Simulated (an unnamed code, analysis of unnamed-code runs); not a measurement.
**vanadium_Li (+1) in a 64-atom cell of LiCl (Fm-3m)**

How does the lattice of LiCl (Fm-3m) respond to vanadium_Li at charge +1, and which states lie at the filling edge? The model is a cell of 64 host atoms with 1 Li taken out and 1 V put in.

Method: plane-wave PAW DFT, PBE; relaxation and single points of a defect supercell at fixed charge in a uniform background, in the unnamed code.

### Step 1. The starting structure

The cell holds 64 atoms: 31 Li, 32 Cl and 1 V. Its edges and angles: a = 10.296 Å, b = 10.296 Å, c = 10.296 Å, α = 90.0°, β = 90.0°, γ = 90.0°. It derives from LiCl (space group Fm-3m). Nearest the centre at fractional (0.500, 0.500, 0.500): V57 at 0.00 Å, Cl61 at 2.57 Å, Cl31 at 2.57 Å, Cl46 at 2.57 Å, Cl53 at 2.57 Å, Cl62 at 2.57 Å, Cl63 at 2.57 Å, Li27 at 3.64 Å. The cell carries charge +1.

Screening for the image-charge correction: ε∞ = 2.95, ε0 = 15.37, from a response run on this crystal (DFPT, PBE) at that run's own cell.

The cell's shortest repeat is 10.3 Å.

The total moment is held at 1 μB.

### Step 2. Geometry, PBE

Random displacements of about 0.05 Å break the site symmetry at the start, so that the relaxation can reach a distorted minimum if there is one. Forces are taken at the zone centre alone. The cell holds 1 electron fewer than the neutral one, with a uniform background that keeps it neutral on the whole. The electron count is odd, so at least one spin is unpaired; this run locks the moment at 1 μB.

Contents of qp1_M1.relax_smeared/input.yaml:

```yaml
crystal:
  lattice:
    - [10.29599411, 0.0, 0.0]
    - [0.0, 10.29599411, 0.0]
    - [0.0, 0.0, 10.29599411]
  atoms:
    - { symbol: Li, position: [0.0, 0.0, 0.0] }
    - { symbol: Li, position: [0.0, 0.25, 0.25] }
    - { symbol: Li, position: [0.25, 0.0, 0.25] }
    - { symbol: Li, position: [0.25, 0.25, 0.0] }
    - { symbol: Cl, position: [0.0, 0.0, 0.25] }
    - { symbol: Cl, position: [0.0, 0.25, 0.0] }
    - { symbol: Cl, position: [0.25, 0.0, 0.0] }
    - { symbol: Cl, position: [0.25, 0.25, 0.25] }
    - { symbol: Li, position: [0.0, 0.0, 0.5] }
    - { symbol: Li, position: [0.0, 0.25, 0.75] }
    - { symbol: Li, position: [0.25, 0.0, 0.75] }
    - { symbol: Li, position: [0.25, 0.25, 0.5] }
    - { symbol: Cl, position: [0.0, 0.0, 0.75] }
    - { symbol: Cl, position: [0.0, 0.25, 0.5] }
    - { symbol: Cl, position: [0.25, 0.0, 0.5] }
    - { symbol: Cl, position: [0.25, 0.25, 0.75] }
    - { symbol: Li, position: [0.0, 0.5, 0.0] }
    - { symbol: Li, position: [0.0, 0.75, 0.25] }
    - { symbol: Li, position: [0.25, 0.5, 0.25] }
    - { symbol: Li, position: [0.25, 0.75, 0.0] }
    - { symbol: Cl, position: [0.0, 0.5, 0.25] }
    - { symbol: Cl, position: [0.0, 0.75, 0.0] }
    - { symbol: Cl, position: [0.25, 0.5, 0.0] }
    - { symbol: Cl, position: [0.25, 0.75, 0.25] }
    - { symbol: Li, position: [0.0, 0.5, 0.5] }
    - { symbol: Li, position: [0.0, 0.75, 0.75] }
    - { symbol: Li, position: [0.25, 0.5, 0.75] }
    - { symbol: Li, position: [0.25, 0.75, 0.5] }
    - { symbol: Cl, position: [0.0, 0.5, 0.75] }
    - { symbol: Cl, position: [0.0, 0.75, 0.5] }
    - { symbol: Cl, position: [0.25, 0.5, 0.5] }
    - { symbol: Cl, position: [0.25, 0.75, 0.75] }
    - { symbol: Li, position: [0.5, 0.0, 0.0] }
    - { symbol: Li, position: [0.5, 0.25, 0.25] }
    - { symbol: Li, position: [0.75, 0.0, 0.25] }
    - { symbol: Li, position: [0.75, 0.25, 0.0] }
    - { symbol: Cl, position: [0.5, 0.0, 0.25] }
    - { symbol: Cl, position: [0.5, 0.25, 0.0] }
    - { symbol: Cl, position: [0.75, 0.0, 0.0] }
    - { symbol: Cl, position: [0.75, 0.25, 0.25] }
    - { symbol: Li, position: [0.5, 0.0, 0.5] }
    - { symbol: Li, position: [0.5, 0.25, 0.75] }
    - { symbol: Li, position: [0.75, 0.0, 0.75] }
    - { symbol: Li, position: [0.75, 0.25, 0.5] }
    - { symbol: Cl, position: [0.5, 0.0, 0.75] }
    - { symbol: Cl, position: [0.5, 0.25, 0.5] }
    - { symbol: Cl, position: [0.75, 0.0, 0.5] }
    - { symbol: Cl, position: [0.75, 0.25, 0.75] }
    - { symbol: Li, position: [0.5, 0.5, 0.0] }
    - { symbol: Li, position: [0.5, 0.75, 0.25] }
    - { symbol: Li, position: [0.75, 0.5, 0.25] }
    - { symbol: Li, position: [0.75, 0.75, 0.0] }
    - { symbol: Cl, position: [0.5, 0.5, 0.25] }
    - { symbol: Cl, position: [0.5, 0.75, 0.0] }
    - { symbol: Cl, position: [0.75, 0.5, 0.0] }
    - { symbol: Cl, position: [0.75, 0.75, 0.25] }
    - { symbol: V, position: [0.5, 0.5, 0.5], spin: 1.0 }
    - { symbol: Li, position: [0.5, 0.75, 0.75] }
    - { symbol: Li, position: [0.75, 0.5, 0.75] }
    - { symbol: Li, position: [0.75, 0.75, 0.5] }
    - { symbol: Cl, position: [0.5, 0.5, 0.75] }
    - { symbol: Cl, position: [0.5, 0.75, 0.5] }
    - { symbol: Cl, position: [0.75, 0.5, 0.5] }
    - { symbol: Cl, position: [0.75, 0.75, 0.75] }
  host:
    repeats: [2, 2, 2]
    atoms:
      - { symbol: Li, position: [0.0, 0.0, 0.0] }
      - { symbol: Li, position: [0.0, 0.5, 0.5] }
      # ... 6 more atoms of the perfect host
total_charge: 1
basis:
  ecutwfc: 420
  xc_grid: 2
hamiltonian:
  xc: pbe
kpoints:
  mp_grid: { grid: [1, 1, 1] }
magnetization:
  spin_polarized: true
  initial_magnetization: 1
  spin_locking: { lock_magnetization: hard }
scf:
  occupations: { method: fermi_dirac, width: 0.01 }
  max_iter: 80
output:
  forces: true
  charged_corrections:
    epsilon: 2.95
    static_epsilon: 15.37
    defect_position: [0.5, 0.5, 0.5]
relax:
  f_tol: 0.01
  max_steps: 80
  random_displacement: { amplitude: 0.05, seed: 9642 }
checkpoint:
  write: "../qp1_M1.relax_smeared.run"
  compress: false
  write_wavefunctions: true
  write_every: 100000
```

Started as:

```sh
dft run input.yaml --threads 4 --pin off --max-ram 7536MiB --backend cpu --events-out ev --progress --plain --runs-dir out
```

Numbers of over 12 decimals in the logs are rounded to 6 here.

The log of the run:

```text
[... repeated set-up lines and file paths are left out, and long positions are rounded to six places ...]
Engine: dft, aarch64-unknown-linux-gnu
Pseudopotentials: kind: paw
Pseudopotential: Li, paw, valence charge 3, recommended cutoff 420 eV (normal), Li.paw
Pseudopotential: Cl, paw, valence charge 7, recommended cutoff 420 eV (normal), Cl.paw
Pseudopotential: V, paw, valence charge 13, recommended cutoff 420 eV (normal), V.paw
Functional definition: PBE
  parameter kappa = 0.804
  parameter beta = 0.066725
  exchange = pbe_x(kappa = kappa, mu = beta*pi^2/3)
  correlation = pbe_c(beta = beta)
Crystal: 64 atoms, lattice volume = 1091.453 Å³
Basis set: ecut = 420 eV, 21367 PW (Γ), exchange–correlation on 144×144×144 points (8 copies of the dense FFT grid, shifted against one another)
Bands: 229, of which v1, the nominal top of the filled ones, is band 165 counted from 1 (164 counted from 0)
Symmetry: 1 space group operations
k-points: 1
Non-local potential: Li, projectors of the file, l = 0: 3, l = 1: 2, l = 2: 1
Non-local potential: Cl, projectors of the file, l = 0: 2, l = 1: 2, l = 2: 2
Non-local potential: V, projectors of the file, l = 0: 3, l = 1: 2, l = 2: 3, l = 3: 1
PAW form: soft (Blöchl's): semilocal exchange-correlation on the pseudo side does not see the compensation charge
PAW one-centre angular grid: Li, 110 points (default); XC on 64 Gauss nodes
PAW one-centre angular grid: Cl, 110 points (default); XC on 64 Gauss nodes
PAW one-centre angular grid: V, 590 points (default); XC on 64 Gauss nodes
Initial density: superposition of atomic densities (chi_scale 0.1, normalization cell, long waves kept (reshape's long-wave potential 0.29 eV rms))
Starting moments: Σ|m| = 1 μB on 1 of 64 sites
Initial wavefunctions: pseudopotential atomic-orbital guess
Functional: x = pbe(κ = 0.804, μ = 0.219515), c = pbe(β = 0.066725)
SCF iter   1: F=—  HF=-43923.571467 eV  |F-HF|=—  |Δ(HF+E_count)|=         —  Δρ=3.40e-2 (↑3.40e-2 ↓2.91e-2)  dr2=5.59e1  dr2_m=8.24e-1  M=1.000 μB ∫|m|=1.829 μB  β_m=0.30  ethr=3.10e-3  ⟨swp⟩=7.0  Hψ=2077  notcnv=0  defer=94
preconditioner: auto → Resta (q_TF=auto, 2.234 Å⁻¹)  ε∞=3.2  [insulator: Δε(μ)=0.051 eV  Ē_g=12.263 eV  σ=0.010 eV  W_gap=0.85  n_scr=202 (ndim 8)  ℏωp=18.1 eV  f_vac=0.000  D(μ)=15.72/eV (n_scr^D=80)  ε∞_Penn≈3.2]
spin=Collinear: Resta preconditioning applied to the charge; magnetization (m = ρ↑ − ρ↓) channel mixes plain (no charge-response kernel on spin).
SCF iter   2: F=—  HF=-43919.794683 eV  |F-HF|=—  |Δ(HF+E_count)|=    3.78e0  Δρ=1.35e-2 (↑1.35e-2 ↓1.29e-2)  dr2=5.24e0  dr2_m=4.36e-1  M=1.000 μB ∫|m|=1.719 μB  β_m=0.35  ethr=3.10e-3  ⟨swp⟩=3.0  Hψ=895  notcnv=0  defer=111
SCF iter   3: F=—  HF=-43919.121578 eV  |F-HF|=—  |Δ(HF+E_count)|=   6.73e-1  Δρ=8.16e-3 (↑8.16e-3 ↓7.75e-3)  dr2=1.66e0  dr2_m=1.49e-1  M=1.000 μB ∫|m|=1.729 μB  β_m=0.61  ethr=1.59e-3  ⟨swp⟩=2.5  Hψ=542  notcnv=0  defer=118
SCF iter   4: F=—  HF=-43919.051345 eV  |F-HF|=—  |Δ(HF+E_count)|=   7.02e-2  Δρ=2.02e-3 (↑2.02e-3 ↓1.51e-3)  dr2=1.86e-1  dr2_m=1.55e-3  M=1.000 μB ∫|m|=1.757 μB  β_m=0.72  ethr=5.04e-4  ⟨swp⟩=3.0  Hψ=876  notcnv=0  defer=117
SCF iter   5: F=—  HF=-43919.070702 eV  |F-HF|=—  |Δ(HF+E_count)|=         —  Δρ=3.79e-4 (↑3.79e-4 ↓3.30e-4)  dr2=8.85e-3  dr2_m=1.54e-4  M=1.000 μB ∫|m|=1.753 μB  β_m=0.72  ethr=5.66e-5  ⟨swp⟩=3.0  Hψ=872  notcnv=0  defer=121
SCF iter   6: F=—  HF=-43919.072654 eV  |F-HF|=—  |Δ(HF+E_count)|=   1.95e-3  Δρ=1.70e-4 (↑1.70e-4 ↓1.57e-4)  dr2=5.59e-4  dr2_m=1.25e-4  M=1.000 μB ∫|m|=1.752 μB  β_m=0.86  ethr=2.69e-6  ⟨swp⟩=2.5  Hψ=797  notcnv=0  defer=121
SCF iter   7: F=—  HF=-43919.073695 eV  |F-HF|=—  |Δ(HF+E_count)|=   1.04e-3  Δρ=1.18e-4 (↑1.18e-4 ↓1.16e-4)  dr2=2.10e-4  dr2_m=1.06e-4  M=1.000 μB ∫|m|=1.751 μB  β_m=0.93  ethr=1.70e-7  ⟨swp⟩=2.0  Hψ=795  notcnv=0  defer=121
SCF iter   8: F=—  HF=-43919.073911 eV  |F-HF|=—  |Δ(HF+E_count)|=         —  Δρ=1.05e-4 (↑1.05e-4 ↓1.05e-4)  dr2=1.51e-5  dr2_m=1.07e-4  M=1.000 μB ∫|m|=1.752 μB  β_m=1.00  ethr=6.40e-8  ⟨swp⟩=3.0  Hψ=797  notcnv=0  defer=121  κ⁻¹=4.6e-7(r=5)
SCF iter   9: F=—  HF=-43922.826837 eV  |F-HF|=—  |Δ(HF+E_count)|=         —  Δρ=1.96e-2 (↑1.93e-2 ↓1.96e-2)  dr2=1.77e-1  dr2_m=3.72e0  M=1.000 μB ∫|m|=5.203 μB  β_m=1.00  ethr=1.52e-5  ⟨swp⟩=5.5  Hψ=1024  notcnv=0  defer=118  κ⁻¹=4.6e-7(r=5)
SCF iter  10: F=—  HF=-43919.697783 eV  |F-HF|=—  |Δ(HF+E_count)|=         —  Δρ=1.96e-2 (↑1.68e-2 ↓1.96e-2)  dr2=1.93e-1  dr2_m=3.27e0  M=1.000 μB ∫|m|=1.918 μB  β_m=0.93  ethr=1.52e-5  ⟨swp⟩=4.5  Hψ=1177  notcnv=0  defer=111
SCF iter  11: F=—  HF=-43919.086102 eV  |F-HF|=—  |Δ(HF+E_count)|=   6.12e-1  Δρ=3.03e-3 (↑3.03e-3 ↓1.79e-3)  dr2=6.05e-2  dr2_m=4.79e-2  M=1.000 μB ∫|m|=1.799 μB  β_m=0.97  ethr=1.52e-5  ⟨swp⟩=3.5  Hψ=1140  notcnv=0  defer=121
SCF iter  12: F=—  HF=-43919.076496 eV  |F-HF|=—  |Δ(HF+E_count)|=   9.61e-3  Δρ=5.09e-4 (↑5.09e-4 ↓3.02e-4)  dr2=8.00e-3  dr2_m=6.27e-4  M=1.000 μB ∫|m|=1.771 μB  β_m=0.90  ethr=1.52e-5  ⟨swp⟩=3.0  Hψ=872  notcnv=0  defer=121
SCF iter  13: F=—  HF=-43919.076064 eV  |F-HF|=—  |Δ(HF+E_count)|=   4.31e-4  Δρ=1.75e-4 (↑1.75e-4 ↓1.51e-4)  dr2=8.55e-4  dr2_m=1.71e-4  M=1.000 μB ∫|m|=1.767 μB  β_m=0.95  ethr=2.43e-6  ⟨swp⟩=2.0  Hψ=730  notcnv=0  defer=121
SCF iter  14: F=—  HF=-43919.076294 eV  |F-HF|=—  |Δ(HF+E_count)|=   2.29e-4  Δρ=1.21e-4 (↑1.21e-4 ↓1.21e-4)  dr2=4.87e-5  dr2_m=1.38e-4  M=1.000 μB ∫|m|=1.766 μB  β_m=0.97  ethr=2.60e-7  ⟨swp⟩=2.0  Hψ=794  notcnv=0  defer=121
SCF iter  15: F=—  HF=-43919.076538 eV  |F-HF|=—  |Δ(HF+E_count)|=   2.44e-4  Δρ=1.18e-4 (↑1.18e-4 ↓1.15e-4)  dr2=6.38e-6  dr2_m=1.34e-4  M=1.000 μB ∫|m|=1.768 μB  β_m=0.99  ethr=1.48e-8  ⟨swp⟩=3.0  Hψ=797  notcnv=0  defer=121
SCF iter  16: F=—  HF=-43919.076871 eV  |F-HF|=—  |Δ(HF+E_count)|=   3.33e-4  Δρ=1.18e-4 (↑1.18e-4 ↓1.16e-4)  dr2=3.01e-6  dr2_m=1.37e-4  M=1.000 μB ∫|m|=1.771 μB  β_m=0.99  ethr=1.94e-9  ⟨swp⟩=3.5  Hψ=1124  notcnv=0  defer=121
SCF iter  17: F=—  HF=-43919.077169 eV  |F-HF|=—  |Δ(HF+E_count)|=   2.98e-4  Δρ=1.19e-4 (↑1.19e-4 ↓1.17e-4)  dr2=1.37e-6  dr2_m=1.39e-4  M=1.000 μB ∫|m|=1.774 μB  β_m=1.00  ethr=9.16e-10  ⟨swp⟩=3.5  Hψ=1124  notcnv=0  defer=121
SCF iter  18: F=—  HF=-43919.076968 eV  |F-HF|=—  |Δ(HF+E_count)|=   2.01e-4  Δρ=1.18e-4 (↑1.18e-4 ↓1.16e-4)  dr2=1.46e-6  dr2_m=1.37e-4  M=1.000 μB ∫|m|=1.772 μB  β_m=0.97  ethr=4.16e-10  ⟨swp⟩=4.0  Hψ=1119  notcnv=0  defer=121
[...]
SCF iter   1: F=—  HF=-43919.638020 eV  |F-HF|=—  |Δ(HF+E_count)|=         —  Δρ=2.02e-4 (↑2.02e-4 ↓2.00e-4)  dr2=1.38e-3  dr2_m=8.04e-6  M=1.000 μB ∫|m|=1.896 μB  β_m=0.65  ethr=4.32e-6  ⟨swp⟩=5.0  Hψ=972  notcnv=0  defer=112
SCF iter   2: F=—  HF=-43919.639078 eV  |F-HF|=—  |Δ(HF+E_count)|=   1.06e-3  Δρ=7.84e-5 (↑7.84e-5 ↓7.80e-5)  dr2=1.76e-4  dr2_m=1.03e-6  M=1.000 μB ∫|m|=1.896 μB  β_m=0.63  ethr=4.19e-7  ⟨swp⟩=3.0  Hψ=884  notcnv=0  defer=112
SCF iter   3: F=—  HF=-43919.639134 eV  |F-HF|=—  |Δ(HF+E_count)|=   5.57e-5  Δρ=1.82e-5 (↑1.82e-5 ↓1.77e-5)  dr2=1.32e-5  dr2_m=1.04e-7  M=1.000 μB ∫|m|=1.896 μB  β_m=0.74  ethr=5.34e-8  ⟨swp⟩=2.0  Hψ=723  notcnv=0  defer=112
SCF iter   4: F=—  HF=-43919.639138 eV  |F-HF|=—  |Δ(HF+E_count)|=   3.78e-6  Δρ=5.13e-6 (↑5.13e-6 ↓4.76e-6)  dr2=1.01e-6  dr2_m=3.47e-8  M=1.000 μB ∫|m|=1.896 μB  β_m=0.76  ethr=4.01e-9  ⟨swp⟩=2.0  Hψ=787  notcnv=0  defer=112
SCF iter   5: F=—  HF=-43919.639138 eV  |F-HF|=—  |Δ(HF+E_count)|=   3.32e-7  Δρ=3.24e-6 (↑3.24e-6 ↓2.75e-6)  dr2=1.22e-7  dr2_m=3.71e-8  M=1.000 μB ∫|m|=1.896 μB  β_m=0.81  ethr=3.08e-10  ⟨swp⟩=3.0  Hψ=790  notcnv=0  defer=112
SCF iter   6: F=—  HF=-43919.639138 eV  |F-HF|=—  |Δ(HF+E_count)|=   1.36e-7  Δρ=1.83e-6 (↑1.83e-6 ↓1.81e-6)  dr2=1.29e-8  dr2_m=3.01e-8  M=1.000 μB ∫|m|=1.896 μB  β_m=0.90  ethr=3.72e-11  ⟨swp⟩=2.0  Hψ=787  notcnv=0  defer=112
iter 7 did not close the SCF: its close was put off for a magnetic moment that had not settled (scf_convergence_deferred on its scf_iter line)
SCF iter   7: F=-43919.639138 eV  HF=-43919.639138 eV  |F-HF|=1.02e-8  |Δ(HF+E_count)|=   4.30e-8  Δρ=9.85e-7 (↑8.92e-7 ↓9.85e-7)  dr2=1.62e-9  dr2_m=8.49e-9  M=1.000 μB ∫|m|=1.896 μB  β_m=0.95  ethr=3.91e-12  ⟨swp⟩=1.0  Hψ=1256  notcnv=0
iter 8 did not close the SCF: its close was put off for a magnetic moment that had not settled (scf_convergence_deferred on its scf_iter line)
SCF iter   8: F=-43919.639138 eV  HF=-43919.639138 eV  |F-HF|=3.17e-9  |Δ(HF+E_count)|=   7.20e-8  Δρ=9.82e-7 (↑9.22e-7 ↓9.82e-7)  dr2=7.93e-9  dr2_m=7.81e-9  M=1.000 μB ∫|m|=1.896 μB  β_m=0.98  ethr=1.00e-12  ⟨swp⟩=1.0  Hψ=1582  notcnv=0
iter 9 did not close the SCF: its close was put off for a magnetic moment that had not settled (scf_convergence_deferred on its scf_iter line)
SCF iter   9: F=-43919.639138 eV  HF=-43919.639138 eV  |F-HF|=7.60e-9  |Δ(HF+E_count)|=   1.51e-7  Δρ=8.52e-7 (↑7.83e-7 ↓8.52e-7)  dr2=1.47e-9  dr2_m=6.32e-9  M=1.000 μB ∫|m|=1.896 μB  β_m=0.99  ethr=1.00e-12  ⟨swp⟩=1.0  Hψ=1583  notcnv=0
SCF iter  10: F=-43919.639139 eV  HF=-43919.639139 eV  |F-HF|=1.63e-8  |Δ(HF+E_count)|=   6.44e-7  Δρ=6.46e-7 (↑6.46e-7 ↓5.36e-7)  dr2=1.90e-8  dr2_m=4.19e-10  M=1.000 μB ∫|m|=1.896 μB  ethr=1.00e-12  ⟨swp⟩=1.0  Hψ=1849  notcnv=0
SCF 4 converged in 10 iterations: F = -43919.639139 eV  dr2 = 1.90e-8
relax step   4: F+E_penalty+E_count = -43919.63913904 eV  Δ(F+E_penalty+E_count) = -1.062e-3 eV  max|allowed force component| = 5.026e-3 eV/Å  Δτ_max = 0.0078 Å  (10 SCF iters, accepted)
NSCF: frozen V_eff on 1 k-points
the band table was solved once a step of the walk had ended and its energy, with any forces and stress, was formed, with the checks that follow a solve (2394 applications of the Hamiltonian). They found nothing against the state; [...]
SCF converged after 10 iterations
Stability checked in part: among states of this total moment the steps that led to this state did not find it unstable. No probe was made; neither looks for a lower state of another moment (fixed_total_moment; see scf.lower_state_search)
Magnetization: 1.0000 μB (165.0000 up, 164.0000 down)
Absolute magnetization: 2.1331 μB (∫|ρ↑−ρ↓|, with the PAW one-centre terms)
Spin contamination: 1.0035 ħ² per cell (⟨S²⟩ above its minimum at these occupations)
Per-site moments (μB) at R_I (Å): [(-1.5459420275650286e-6, 1.064688), (-9.352809253783323e-6, 1.054839), (6.770164790251059e-6, 1.055051), [... 61 left out ...]
Free energy (F): -43919.639139 eV
Harris-Foulkes:  -43919.639139 eV  (|F-HF|=1.63e-8)
Internal energy: -43919.639139 eV  (E = F + TS)
E sigma→0 (E₀):  -43919.639139 eV
Fermi energy:    5.713596 (↑ 5.520088, ↓ 5.916672) eV
--- Per-component energies (eV) ---
  E_band       = -3492.709344
  E_kinetic    = 6180.108861
  E_local      = -12481.369688  (includes V_loc(G=0)·N_el)
  E_nonlocal   = -159.281719
  E_hartree    = 3993.484466
  E_xc         = -3905.061019
  E_vxc        = -4517.273558  (∫ρ·V_xc dr)
  E_paw        = -22868.774046  (= ΣΔE_a)
  E_vpaw       = -501.858326  (= ΣTr[D̂ρ^β])
  E_aug_tail   = 0.003449  (compensation charges beyond the density's cutoff)
  E_ewald      = -14678.749443
  E_smearing   = -0.000000  (= −TS)
  E_closure    = -0.000000  (closes the sum)
  E_deformation_potential = 11.445846  (in the stress; not in F)
  Σ components = -43919.639139   (vs F -43919.639139, Δ=0.00e0)
--- Forces (eV/Å), atoms counted from 1 ---
  atom   1  Li    -0.00072779    -0.00330398     0.00304520
  atom   2  Li     0.00129702     0.00028390     0.00002222
  [... 9 atoms left out ...]
  atom  12  Li     0.00020265    -0.00146168     0.00030227
  [... 18 atoms left out ...]
  atom  31  Cl    -0.00188663    -0.00034317     0.00107758
  [... 2 atoms left out ...]
  atom  34  Li     0.00117701     0.00012144     0.00146881
  [... 7 atoms left out ...]
  atom  42  Li     0.00107064    -0.00161298     0.00253716
  [... 3 atoms left out ...]
  atom  46  Cl    -0.00096759     0.00159164    -0.00082754
  [... 6 atoms left out ...]
  atom  53  Cl    -0.00448925    -0.00209245     0.00191791
  [... 3 atoms left out ...]
  atom  57  V     -0.00175289     0.00471383     0.00201666
  [... 3 atoms left out ...]
  atom  61  Cl     0.00079832    -0.00060420    -0.00200122
  atom  62  Cl    -0.00019144    -0.00314405     0.00047381
  atom  63  Cl     0.00502523    -0.00257144    -0.00372448
  [... 1 atom left out ...]
  max |Σ_I F_I| component: 1.72e-4 eV/Å
--- Charged-cell corrections in eV (Makov–Payne, q = +1.000 e, ε = 15.370) ---
  F (periodic)     = -43919.639139  (uncorrected; the corrections below are reported, never added to it)
  E_corr1          = +0.129088  (monopole, q²α_M/2εL)
  F Makov-Payne    = -43919.510051  (F + E_corr1; no measured alignment; for a localised charge, not one spread in a band: unchecked)
  no potential alignment in this run, which stands beside a crystal: run the host's input off dft write-host-input, and read the two finished runs by dft place-levels (neither reads a slab, a wire or a sheet, whose cell leaves a vacuum)
--- Band table (eV) ---
  k-point 0 ↑: bands = ["-59.3101", "-41.8732", "-41.8717", "-41.8708", [... 221 left out ...] "11.8059", "11.8512", "11.8516", "11.8574"]
  k-point 0 ↓: bands = ["-58.4617", "-41.8732", "-41.8718", "-41.8713", [... 221 left out ...] "11.8130", "11.8499", "11.8567", "11.8570"]
--- Relaxed structure (4 steps of the walk, 4 accepted, 0 SCFs on fresh bases) ---
  F+E_penalty+E_count = -43919.63913904 eV   max|allowed force component| = 5.026e-3 eV/Å
  atoms:
    - { symbol: Li, position: [-6.364739902665172e-5, 0.000883, 0.000107] }
    - { symbol: Li, position: [-0.000422, 0.248887, 0.248908] }
    [... 9 atoms left out ...]
    - { symbol: Li, position: [0.243960, 0.244811, 0.500400] }
    [... 18 atoms left out ...]
    - { symbol: Cl, position: [0.258622, 0.500516, 0.500281] }
    [... 2 atoms left out ...]
    - { symbol: Li, position: [0.499694, 0.244619, 0.244587] }
    [... 7 atoms left out ...]
    - { symbol: Li, position: [0.499690, 0.244912, 0.755970] }
    [... 3 atoms left out ...]
    - { symbol: Cl, position: [0.499879, 0.259503, 0.500464] }
    [... 6 atoms left out ...]
    - { symbol: Cl, position: [0.500127, 0.500618, 0.259457] }
    [... 3 atoms left out ...]
    - { symbol: V, position: [0.499835, 0.500429, 0.500425] }
    [... 3 atoms left out ...]
    - { symbol: Cl, position: [0.499670, 0.500496, 0.741411] }
    - { symbol: Cl, position: [0.499809, 0.741495, 0.500446] }
    - { symbol: Cl, position: [0.740981, 0.500617, 0.500711] }
    [... 1 atom left out ...]
```

Wall time 2.3 min (4 threads of Arm Neoverse V2, shared host); peak memory 1.9 GiB.

The steps of the relaxation:

| step | energy less that of the first step (eV) | largest force component (eV/Å) |
| --- | --- | --- |
| 1 | 0.0000 | 0.8552 |
| 2 | -0.4432 | 0.2268 |
| 3 | -0.5486 | 0.0324 |
| 4 | -0.5497 | 0.0050 |

The atoms that moved most (Å, from the sites as typed, ahead of the random displacement, the mean shift of all atoms taken out):

| atom | dx | dy | dz | length |
| --- | --- | --- | --- | --- |
| Cl61 | -0.002 | 0.000 | -0.093 | 0.093 |
| Cl46 | 0.001 | 0.093 | 0.000 | 0.093 |
| Cl53 | 0.003 | 0.002 | 0.093 | 0.093 |
| Cl62 | 0.000 | -0.092 | 0.000 | 0.092 |
| Cl63 | -0.091 | 0.002 | 0.003 | 0.091 |
| Cl31 | 0.091 | 0.000 | -0.002 | 0.091 |
| Li34 | -0.001 | -0.060 | -0.060 | 0.085 |
| Li19 | -0.062 | -0.001 | -0.056 | 0.084 |

The largest force component ends at 0.0050 eV/Å, within the tolerance of 0.01 eV/Å. The energy fell by 0.55 eV, counted from the randomly displaced start.

Neighbours of V57 at the end:

| atom | distance (Å) |
| --- | --- |
| Cl46 | 2.481 |
| Cl53 | 2.481 |
| Cl61 | 2.481 |
| Cl62 | 2.482 |
| Cl63 | 2.483 |
| Cl31 | 2.484 |
| Li42 | 3.721 |
| Li58 | 3.721 |
| Li51 | 3.721 |
| Li59 | 3.721 |
| Li50 | 3.722 |
| Li27 | 3.723 |
| Li28 | 3.723 |
| Li44 | 3.723 |
| Li60 | 3.723 |
| Li12 | 3.724 |

(Continued in part 2 of 2.)

[Logs are printed without paths, hosts, clocks, repeated set-up lines and the standing remarks that a program may print on its own settings, such as how far it seeks lower states.]

[Hosts, paths, dates, database ids (printed as entryN), source tags and the programs' standing remarks are cut or masked in the printed files.]

[A defect's name tells the site on which it was built; relaxed atoms can leave that site.]

[For some hosts the program warned that the k-mesh of the response run may be too coarse for force constants and the static dielectric constant; such warnings are not shown here.]
